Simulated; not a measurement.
## Gd2CuO4: parallel and opposed starts: cost of one run

PBEsol with U = 6 eV on Gd f and U = 6 eV on Cu d; plane-wave spin-polarised DFT, collinear, default PAW files, self-consistent single point. The cell holds 14 atoms.

The shells start from the occupation matrices of the lowest run so far, in the hope that the orders share one orbital state.

The cell is doubled to 14 atoms to hold this order.

File input.yaml:

```yaml
crystal:
  lattice:
    - [-1.945, 1.945, 5.9]
    - [1.945, -1.945, 5.9]
    - [3.89, 3.89, -11.8]
  atoms:
    - { symbol: Gd, position: [0.35, 0.35, 0.0], spin: 7.0 }
    - { symbol: Gd, position: [0.35, 0.35, 0.5], spin: -7.0 }
    - { symbol: Gd, position: [0.65, 0.65, 0.0], spin: 7.0 }
[... 5 atom lines left out ...]
    - { symbol: O, position: [0.25, 0.75, 0.25] }
    - { symbol: O, position: [0.25, 0.75, 0.75] }
    - { symbol: O, position: [0.5, 0.0, 0.25] }
    - { symbol: O, position: [0.5, 0.0, 0.75] }
    - { symbol: O, position: [0.0, 0.5, 0.25] }
    - { symbol: O, position: [0.0, 0.5, 0.75] }
magnetization:
  spin_polarized: true
kpoints:
  mp_grid: { grid: [10, 10, 5] }
hamiltonian:
  xc: pbesol
  hubbard:
    occupation_matrices:
      a0_more:
        matrix:
          - [0.998, 0.0, 0.0, 0.0, 0.0, 0.0, 0.0]
          - [0.0, 0.998, 0.0, 0.0, 0.0, 0.0, 0.0]
          - [0.0, 0.0, 0.998, 0.0, 0.0, 0.0, 0.0]
          - [0.0, 0.0, 0.0, 0.998, 0.0, 0.0, 0.0]
          - [0.0, 0.0, 0.0, 0.0, 0.998, 0.0, 0.0]
          - [0.0, 0.0, 0.0, 0.0, 0.0, 0.998, 0.0]
          - [0.0, 0.0, 0.0, 0.0, 0.0, 0.0, 0.998]
      a0_less:
        matrix:
          - [0.0067, 0.0, 0.0, 0.0, 0.0, 0.0, 0.0]
          - [0.0, 0.007, 0.0, 0.0, 0.0, 0.0002, 0.0]
          - [0.0, 0.0, 0.007, 0.0, 0.0, 0.0, -0.0002]
          - [0.0, 0.0, 0.0, 0.023, 0.0, 0.0, 0.0]
          - [0.0, 0.0, 0.0, 0.0, 0.0053, 0.0, 0.0]
          - [0.0, 0.0002, 0.0, 0.0, 0.0, 0.0089, 0.0]
          - [0.0, 0.0, -0.0002, 0.0, 0.0, 0.0, 0.0089]
      a1_more:
        matrix:
          - [0.998, 0.0, 0.0, 0.0, 0.0, 0.0, 0.0]
          - [0.0, 0.998, 0.0, 0.0, 0.0, 0.0, 0.0]
          - [0.0, 0.0, 0.998, 0.0, 0.0, 0.0, 0.0]
          - [0.0, 0.0, 0.0, 0.998, 0.0, 0.0, 0.0]
          - [0.0, 0.0, 0.0, 0.0, 0.998, 0.0, 0.0]
          - [0.0, 0.0, 0.0, 0.0, 0.0, 0.998, 0.0]
          - [0.0, 0.0, 0.0, 0.0, 0.0, 0.0, 0.998]
      a1_less:
        matrix:
          - [0.0067, 0.0, 0.0, 0.0, 0.0, 0.0, 0.0]
          - [0.0, 0.007, 0.0, 0.0, 0.0, 0.0002, 0.0]
          - [0.0, 0.0, 0.007, 0.0, 0.0, 0.0, -0.0002]
          - [0.0, 0.0, 0.0, 0.0231, 0.0, 0.0, 0.0]
          - [0.0, 0.0, 0.0, 0.0, 0.0053, 0.0, 0.0]
          - [0.0, 0.0002, 0.0, 0.0, 0.0, 0.0089, -0.0001]
          - [0.0, 0.0, -0.0002, 0.0, 0.0, -0.0001, 0.0089]
      a2_more:
        matrix:
          - [0.9785, 0.0, 0.0, 0.0, 0.0]
          - [0.0, 0.9963, 0.0, 0.0, 0.0]
          - [0.0, 0.0, 0.9963, 0.0, 0.0]
          - [0.0, 0.0, 0.0, 0.9659, 0.0]
          - [0.0, 0.0, 0.0, 0.0, 0.9971]
      a2_less:
        matrix:
          - [0.9757, 0.0, 0.0, 0.0, 0.0]
          - [0.0, 0.996, 0.0, 0.0, 0.0]
          - [0.0, 0.0, 0.996, 0.0, 0.0]
          - [0.0, 0.0, 0.0, 0.5323, 0.0]
          - [0.0, 0.0, 0.0, 0.0, 0.9971]
    sites:
      - { site: 0, l: f, u_eff: 6.0, starting_ns: [{ spin: up, occupation_matrix: a0_more }, { spin: down, occupation_matrix: a0_less }] }
      - { site: 1, l: f, u_eff: 6.0, starting_ns: [{ spin: up, occupation_matrix: a0_less }, { spin: down, occupation_matrix: a0_more }] }
      - { site: 2, l: f, u_eff: 6.0, starting_ns: [{ spin: up, occupation_matrix: a1_more }, { spin: down, occupation_matrix: a1_less }] }
      - { site: 3, l: f, u_eff: 6.0, starting_ns: [{ spin: up, occupation_matrix: a1_less }, { spin: down, occupation_matrix: a1_more }] }
      - { site: 4, l: d, u_eff: 6.0, starting_ns: [{ spin: up, occupation_matrix: a2_more }, { spin: down, occupation_matrix: a2_less }] }
      - { site: 5, l: d, u_eff: 6.0, starting_ns: [{ spin: up, occupation_matrix: a2_less }, { spin: down, occupation_matrix: a2_more }] }
    projectors: ortho-atomic
scf:
  occupations: { method: fermi_dirac, width: 0.05 }
  lower_state_search: "off"
checkpoint:
  write: ground.run
  compress: false
  write_wavefunctions: false
  write_every: 100000
```

The run is started by

```bash
$ dft run input.yaml --threads 8 --pin off --max-ram 15360MiB --backend cpu --events-out ev --progress --plain --runs-dir out
```

The cutoff in use is 420 eV. For reference, a run of the same kind (14 atoms, 63 k-points, 113 bands, 3,527 plane waves and two spins; 20 SCF cycles) took 22 s and 2.8 GiB on the same hardware.

**Question.** How long does this run take on 8 threads of Arm Neoverse V2, shared host, and how much memory does it need?

A cutoff of 420 eV is a sphere of radius 10.5 Å⁻¹, so a cell of 179 Å³ holds about V·G³/6π² = 3,490 plane waves. Symmetry cuts the 10×10×5 mesh from 500 to 93 points. The run has 93 k-points, 113 bands, 3,489 plane waves and two spins. Taking the work of a cycle as k-points × spins × bands × plane waves, that is 1.5 times the reference, or 32 s at the reference's 20 cycles. The run needed 17 SCF cycles, which makes it about 27 s. One copy of the wavefunctions takes 1.1 GiB at 16 bytes a coefficient, against 0.75 GiB in the reference; grids, projectors and work arrays come on top. Measured: about 47 s, with a peak of 3.2 GiB. The run took longer than this simple count says.

[Logs and program files are shortened in this print: banners, set-up blocks, solver, clock and traceback lines can be left out without a mark of their own.]

[Logs are printed without paths, hosts, clocks, repeated set-up lines and the standing remarks that a program may print on its own settings, such as how far it seeks lower states.]

[Hosts, paths, dates, database ids (printed as entryN), source tags and the programs' standing remarks are cut or masked in the printed files.]

[Where a cell is said to come from a database of computed structures, the database is the Materials Project.]
